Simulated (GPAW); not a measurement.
# KZnF3: what the settings do to the optical spectrum

Settings are changed, step by step, from a base run on KZnF3.

Calculated with GPAW 26.7.0; DFT, LDA, plane-wave PAW (GPAW data sets), scalar-relativistic, RPA, optical limit.

## Step 1: The starting structure

It takes space group Pm-3m (No. 221, cubic). The conventional cell has a = 4.050 Å, b = 4.050 Å, c = 4.050 Å, α = 90.00°, β = 90.00°, γ = 90.00°. Nearest to Zn lie 6 F at 2.02 Å. Nearest to K lie 12 F at 2.86 Å. Nearest to F lie 2 Zn at 2.02 Å and 4 K at 2.86 Å. Farther neighbours and most contacts between anions are not listed.

Structure file:

```
Zn K F
1.0
     4.05000    0.00000    0.00000
     0.00000    4.05000    0.00000
     0.00000    0.00000    4.05000
Zn K F
1 1 3
Cartesian
  2.0250 2.0250 2.0250
  0.0000 0.0000 0.0000
  2.0250 0.0000 2.0250
  0.0000 2.0250 2.0250
  2.0250 2.0250 0.0000
```

## Step 2: Ground state

The self-consistent density comes first; it also tells whether there is a gap, which decides the occupations and the need for a Drude term.

This step: DFT, LDA, plane-wave PAW (GPAW data sets), scalar-relativistic, ground state (GPAW 26.7.0).

gs.py reads:

```python
from ase import Atoms
from ase.dft.bandgap import bandgap
from gpaw import GPAW, PW, FermiDirac

atoms = Atoms(['Zn', 'K', 'F', 'F', 'F'],
              cell=[[4.050000000000, 0.000000000000, 0.000000000000],
                    [0.000000000000, 4.050000000000, 0.000000000000],
                    [0.000000000000, 0.000000000000, 4.050000000000]],
              scaled_positions=[[0.500000000000, 0.500000000000, 0.500000000000],
                                [0.000000000000, 0.000000000000, 0.000000000000],
                                [0.500000000000, 0.000000000000, 0.500000000000],
                                [0.000000000000, 0.500000000000, 0.500000000000],
                                [0.500000000000, 0.500000000000, 0.000000000000]],
              pbc=[True, True, True])
atoms.calc = GPAW(mode=PW(500), xc='LDA', kpts={'size': (6, 6, 6), 'gamma': True},
                  occupations=FermiDirac(0.05), maxiter=150, txt='gs.txt')
print('energy (eV)', atoms.get_potential_energy())
print('Fermi level (eV)', atoms.calc.get_fermi_level())
print('valence electrons', atoms.calc.get_number_of_electrons())
print('gap (eV)', bandgap(atoms.calc, output=None)[0])
print('direct gap (eV)', bandgap(atoms.calc, direct=True, output=None)[0])
atoms.calc.write('gs.gpw')
```

Launch:

```bash
$ OMP_NUM_THREADS=1 python gs.py
```

Numbers of over 12 decimals in the logs are rounded to 6 here.

Log:

```text
__  _  _
 | _ |_)|_||  |
 |__||  | ||/\| - 26.7.0

Versions:
  Python: 3.12.14
  ASE:    3.29.0
  Numpy:  2.5.5
  Scipy:  1.18.1
  Libxc:  7.0.0

Input parameters:
  mode=PW(ecut=500.0),
  kpts=MonkhorstPack(size=(6, 6, 6), gamma=True),
  maxiter=150,
  occupations=Occupations(name='fermi-dirac', width=0.05, fixmagmom=False),
  xc=XC(name='LDA')

Diagonalizing LCAO Hamiltonian
Converting LCAO to pw mode
   .---------.
[...]
|         24 |        10.356 |     0.000 |
|         25 |        14.793 |     0.000 |

Gap: 3.562 eV
Transition (v -> c):
  (s=0, k=19, n=20, [0.50, 0.50, 0.50]) -> (s=0, k=0, n=21, [0.00, 0.00, 0.00])
Direct/indirect transitions are different
Direct gap: 5.389 eV
Transition at: (s=0, k=0, n=20, [0.00, 0.00, 0.00])

--- standard output ---
energy (eV) -22.943777
Fermi level (eV) 3.199282
valence electrons 42.0
gap (eV) 3.562087
direct gap (eV) 5.388519
[key lines of the parts left out:]
Converged in 10 steps
Free energy:     -22.943777
dipole moment: (-26.795332, -26.795332, -26.795332)  # |e|*Ang
```

It took 14 s on 1 thread of Arm Neoverse V2, shared host; peak memory 0.16 GiB.

Numbers from this step:

| Property | Result |
| --- | --- |
| energy | -22.94 eV |
| Fermi energy | 3.199 eV |
| gap on the k-mesh | 3.562 eV |
| direct gap on the mesh | 5.389 eV |
| electrons | 42 |

There is a gap, 3.56 eV on this mesh (points off the mesh can give less), so no carriers' term is needed.

## Step 3: Bands for the response

At the fixed density, many empty bands are solved on the mesh of the response, since the spectrum sums over them.

This step: DFT, LDA, plane-wave PAW (GPAW data sets), scalar-relativistic, bands at fixed density (GPAW 26.7.0).

nscf.py reads:

```python
from ase.dft.bandgap import bandgap
from gpaw import GPAW, FermiDirac

calc = GPAW('gs.gpw').fixed_density(kpts={'size': (8, 8, 8), 'gamma': True}, nbands=51, convergence={'bands': 45},
                                    occupations=FermiDirac(0.001), txt='nscf.txt')
print('gap (eV)', bandgap(calc, output=None)[0])
print('direct gap (eV)', bandgap(calc, direct=True, output=None)[0])
print('top band over the Fermi level (eV)', min(calc.get_eigenvalues(kpt=k)[44] for k in range(len(calc.get_ibz_k_points()))) - calc.get_fermi_level())
calc.write('full.gpw', mode='all')
```

Launch:

```bash
$ OMP_NUM_THREADS=1 python nscf.py
```

Log:

```text
Diagonalizing LCAO Hamiltonian
Converting LCAO to pw mode
convergence criteria:
- Maximum integral of absolute [eigenst]ate change: 4e-08 eV^2 / valence electron
maximum number of iterations: 150

SCF iterations
|iter     |      energy | eigst |  dens |
|iter:   1||             | +3.40 |       |
|iter:   2||             | +2.24 |       |
|iter:   3||             | +1.59 |       |
[...]
|iter:  13||             | -6.72 |       |
|iter:  14||             | -7.16 |       |
|iter:  15||             | -7.62c|       |
SCF steps: 15
  __  _  _
 | _ |_)|_||  |
 |__||  | ||/\| - 26.7.0

Versions:
  Python: 3.12.14
  ASE:    3.29.0
  Numpy:  2.5.5
  Scipy:  1.18.1
  Libxc:  7.0.0

Input parameters:
  mode=PW(ecut=500.0),
  convergence={'bands': 45},
  gpts=array([21, 21, 21]),
  kpts=MonkhorstPack(size=(8, 8, 8), gamma=True),
  maxiter=150,
  nbands=51,
  occupations=Occupations(name='fermi-dirac', width=0.001, fixmagmom=False),
  parallel={},
  xc=XC(name='LDA')

--- standard output ---
gap (eV) 3.562087
direct gap (eV) 5.388519
top band over the Fermi level (eV) 24.505282
```

The job ended after 59 s (1 thread; peak memory 0.22 GiB).

## Step 4: Dielectric function, RPA

Local fields let the induced charge screen the field inside the cell, which as a rule lowers ε, most along directions where the density is uneven.

This step: DFT, LDA, plane-wave PAW (GPAW data sets), scalar-relativistic, RPA, optical limit (GPAW 26.7.0).

df.py reads:

```python
from gpaw.response.df import DielectricFunction

df = DielectricFunction('full.gpw', frequencies={'type': 'nonlinear', 'domega0': 0.03, 'omega2': 8},
                        ecut=50,
                        eta=0.15,
                        nbands=45,
                        txt='df.txt')
for direction in ['x']:
    df.get_dielectric_function(xc='RPA', direction=direction, filename=f'df_{direction}.csv')
```

Launch:

```bash
$ OMP_NUM_THREADS=1 python df.py
```

Log:

```text
Using integrator: PointIntegrator
NonLinearFrequencyDescriptor(from 0.000 to 56.140 eV, 480 points)
Nonperiodic BCs:  [False False False]
Using integrator: PointIntegrator
NonLinearFrequencyDescriptor(from 0.000 to 56.140 eV, 480 points)
Nonperiodic BCs:  [False False False]

Calculating chi0 body with:
    Ground state adapter containing:
    Number of spins: 1
    Number of kpoints: 512
    Number of irreducible kpoints: 35
    Number of completely occupied states: 21
    Number of partially occupied states: 21

    Linear response parametrization:
    q_c: [0.0, 0.0, 0.0]
[...]
Calculating chi0 optical extensions with:
    Ground state adapter containing:
    Number of spins: 1
    Number of kpoints: 512
    Number of irreducible kpoints: 35
    Number of completely occupied states: 21
    Number of partially occupied states: 21

    Linear response parametrization:
    Number of frequency points: 480
    Planewave cutoff: 50.0
    Number of bands: 45
    Number of planewaves: 57
    Broadening (eta): 0.15
Integrating chi0 head and wings.

Symmetries of q_c:
    Direct symmetries (Uq -> q): 48
    Indirect symmetries (TUq -> q): 0
In total 48 allowed symmetries.

35 groups of equivalent kpoints. 93.1640625% reduction.

Integral kind: spectral function wings
```

Elapsed: 9.9 s, on 1 thread; peak memory 0.32 GiB.

This step gave:

| Quantity | Value |
| --- | --- |
| electronic dielectric constant ε∞, mean over x, y and z (by symmetry where fewer were run) | 2.312 |
| main peak of Im epsilon, first axis | 12.96 eV |

The Im ε, E ∥ x has structure finer than the step of the table below, so its rows give means over 1 eV, whole bins alone (the curve runs from 0 to 19.9 eV). Peaks (eV: height): 6.7: 1.31, 7.3: 1.79, 10.8: 1.77, 12.9: 1.95, 15.2: 1.73.

Values under the direct gap are tails of Lorentzian lines. Im ε, E ∥ x against photon energy; means over each step:

photon energy (eV), Im ε, E ∥ x and a bar:
```
        1       0.00 
        2       0.01 
        3       0.01 
        4       0.03 
        5       0.11 ##
        6       0.76 ##############
        7       1.32 ########################
        8       1.32 ########################
        9       1.07 ###################
       10       1.16 #####################
       11       1.55 ############################
       12       1.04 ###################
       13       1.67 ##############################
       14       1.35 ########################
       15       1.61 #############################
       16       1.45 ##########################
       17       1.26 #######################
       18       0.97 #################
       19       0.88 ################
```

## Step 5: Coarser mesh, 6×6×6

The spectrum is a sum over the zone, so the mesh is the first thing to converge.

This step: DFT, LDA, plane-wave PAW (GPAW data sets), scalar-relativistic, bands at fixed density (GPAW 26.7.0).

Edit nscf.py of step 3 so:

```diff
@@ -3,3 +3,3 @@
 
-calc = GPAW('gs.gpw').fixed_density(kpts={'size': (8, 8, 8), 'gamma': True}, nbands=51, convergence={'bands': 45},
+calc = GPAW('gs.gpw').fixed_density(kpts={'size': (6, 6, 6), 'gamma': True}, nbands=51, convergence={'bands': 45},
                                     occupations=FermiDirac(0.001), txt='nscf.txt')
```

Launch:

```bash
$ OMP_NUM_THREADS=1 python nscf.py
```

Log:

```text
Diagonalizing LCAO Hamiltonian
Converting LCAO to pw mode
convergence criteria:
- Maximum integral of absolute [eigenst]ate change: 4e-08 eV^2 / valence electron
maximum number of iterations: 150

SCF iterations
|iter     |      energy | eigst |  dens |
|iter:   1||             | +3.39 |       |
|iter:   2||             | +2.25 |       |
|iter:   3||             | +1.59 |       |
[...]
|iter:  13||             | -6.88 |       |
|iter:  14||             | -7.17 |       |
|iter:  15||             | -7.54c|       |
SCF steps: 15
  __  _  _
 | _ |_)|_||  |
 |__||  | ||/\| - 26.7.0

Versions:
  Python: 3.12.14
  ASE:    3.29.0
  Numpy:  2.5.5
  Scipy:  1.18.1
  Libxc:  7.0.0

Input parameters:
  mode=PW(ecut=500.0),
  convergence={'bands': 45},
  gpts=array([21, 21, 21]),
  kpts=MonkhorstPack(size=(6, 6, 6), gamma=True),
  maxiter=150,
  nbands=51,
  occupations=Occupations(name='fermi-dirac', width=0.001, fixmagmom=False),
  parallel={},
  xc=XC(name='LDA')

--- standard output ---
gap (eV) 3.562087
direct gap (eV) 5.388519
top band over the Fermi level (eV) 24.622934
```

Run time: 37 s. Hardware: 1 thread; peak memory 0.19 GiB.

Against step 3 (now k-mesh 6×6×6), the gap on the k-mesh stays at 3.56 eV.

## Step 6: Dielectric function on the coarser mesh, 6×6×6

This step: DFT, LDA, plane-wave PAW (GPAW data sets), scalar-relativistic, RPA, optical limit (GPAW 26.7.0).

df.py is that of step 4.

Launch:

```bash
$ OMP_NUM_THREADS=1 python df.py
```

Log:

```text
Using integrator: PointIntegrator
NonLinearFrequencyDescriptor(from 0.000 to 56.140 eV, 480 points)
Nonperiodic BCs:  [False False False]
Using integrator: PointIntegrator
NonLinearFrequencyDescriptor(from 0.000 to 56.140 eV, 480 points)
Nonperiodic BCs:  [False False False]

Calculating chi0 body with:
    Ground state adapter containing:
    Number of spins: 1
    Number of kpoints: 216
    Number of irreducible kpoints: 20
    Number of completely occupied states: 21
    Number of partially occupied states: 21

    Linear response parametrization:
    q_c: [0.0, 0.0, 0.0]
[...]
Calculating chi0 optical extensions with:
    Ground state adapter containing:
    Number of spins: 1
    Number of kpoints: 216
    Number of irreducible kpoints: 20
    Number of completely occupied states: 21
    Number of partially occupied states: 21

    Linear response parametrization:
    Number of frequency points: 480
    Planewave cutoff: 50.0
    Number of bands: 45
    Number of planewaves: 57
    Broadening (eta): 0.15
Integrating chi0 head and wings.

Symmetries of q_c:
    Direct symmetries (Uq -> q): 48
    Indirect symmetries (TUq -> q): 0
In total 48 allowed symmetries.

20 groups of equivalent kpoints. 90.740741% reduction.

Integral kind: spectral function wings
```

Wall time 6.9 s (1 thread); peak memory 0.32 GiB.

The sum runs over mesh points 0.26 Å⁻¹ apart with no interpolation, so peaks are partly noise of the mesh and static values carry its error.

The Im ε has structure finer than the step of the table below, so its rows give means over 0.5 eV, whole bins alone (the curve runs from 0 to 19.9 eV). Peaks (eV: height): base run 6.71: 1.31, 7.27: 1.79, 10.81: 1.77, 12.92: 1.95, 15.25: 1.73; dielectric function on the coarser mesh, 6×6×6 6.02: 1.15, 6.44: 1.15, 7.55: 1.60, 8.39: 1.36, 10.74: 1.78, 12.92: 2.08, 15.15: 1.76.

The runs together. Table of Im ε by photon energy; means over each step:

```tsv
photon energy (eV)	base run	dielectric function on the coarser mesh, 6×6×6
0.5	0.00178	0.00178
1.0	0.00365	0.00365
1.5	0.00571	0.00571
2.0	0.00809	0.00809
2.5	0.0110	0.0110
3.0	0.0148	0.0148
3.5	0.0201	0.0201
4.0	0.0283	0.0283
4.5	0.0437	0.0440
5.0	0.0895	0.0960
5.5	0.364	0.286
6.0	0.747	0.898
6.5	1.14	0.952
7.0	1.24	1.35
7.5	1.47	1.55
8.0	1.34	1.22
8.5	1.20	1.19
9.0	1.02	1.07
9.5	1.05	1.06
10.0	1.12	1.12
10.5	1.48	1.46
11.0	1.63	1.62
11.5	1.24	1.24
12.0	0.966	0.959
12.5	1.27	1.26
13.0	1.82	1.89
13.5	1.55	1.52
14.0	1.31	1.21
14.5	1.36	1.46
15.0	1.64	1.68
15.5	1.67	1.53
16.0	1.43	1.47
16.5	1.38	1.47
17.0	1.27	1.18
17.5	1.06	1.05
18.0	0.959	1.03
18.5	0.921	0.895
19.0	0.862	0.874
19.5	0.887	0.875
```

ε∞ stays at 2.31, in 63 % of the base run's time with the bands' step included (this step alone took 6.9 s, against 9.9 s).

## Step 7: What came out

- electronic dielectric constant ε∞, mean over x, y and z (by symmetry where fewer were run) (RPA): 2.31
- main peak of Im epsilon, first axis: 13.0 eV

**Reading.** ε∞ changes by under 1 % in “dielectric function on the coarser mesh, 6×6×6”. On the mesh the gap is 3.56 eV and the least direct gap 5.39 eV, so on this mesh the band edges lie at different points. Excitons and phonon-assisted transitions are missing; LDA gaps are as a rule too small, which pulls the onset down and ε∞ up. The sum runs over mesh points, so small or evenly spaced maxima can still be ripples of the mesh. In this version of GPAW the matrix elements of the optical limit are incomplete, which can lower ε − 1 by up to a tenth where first-row anions or d states rule, and shift it by more in d metals.

[Machine, clock and banner lines and Python warnings are left out of the logs.]

[Logs are printed without paths, hosts, clocks, repeated set-up lines and the standing remarks that a program may print on its own settings, such as how far it seeks lower states.]

[Hosts, paths, dates, database ids (printed as entryN), source tags and the programs' standing remarks are cut or masked in the printed files.]
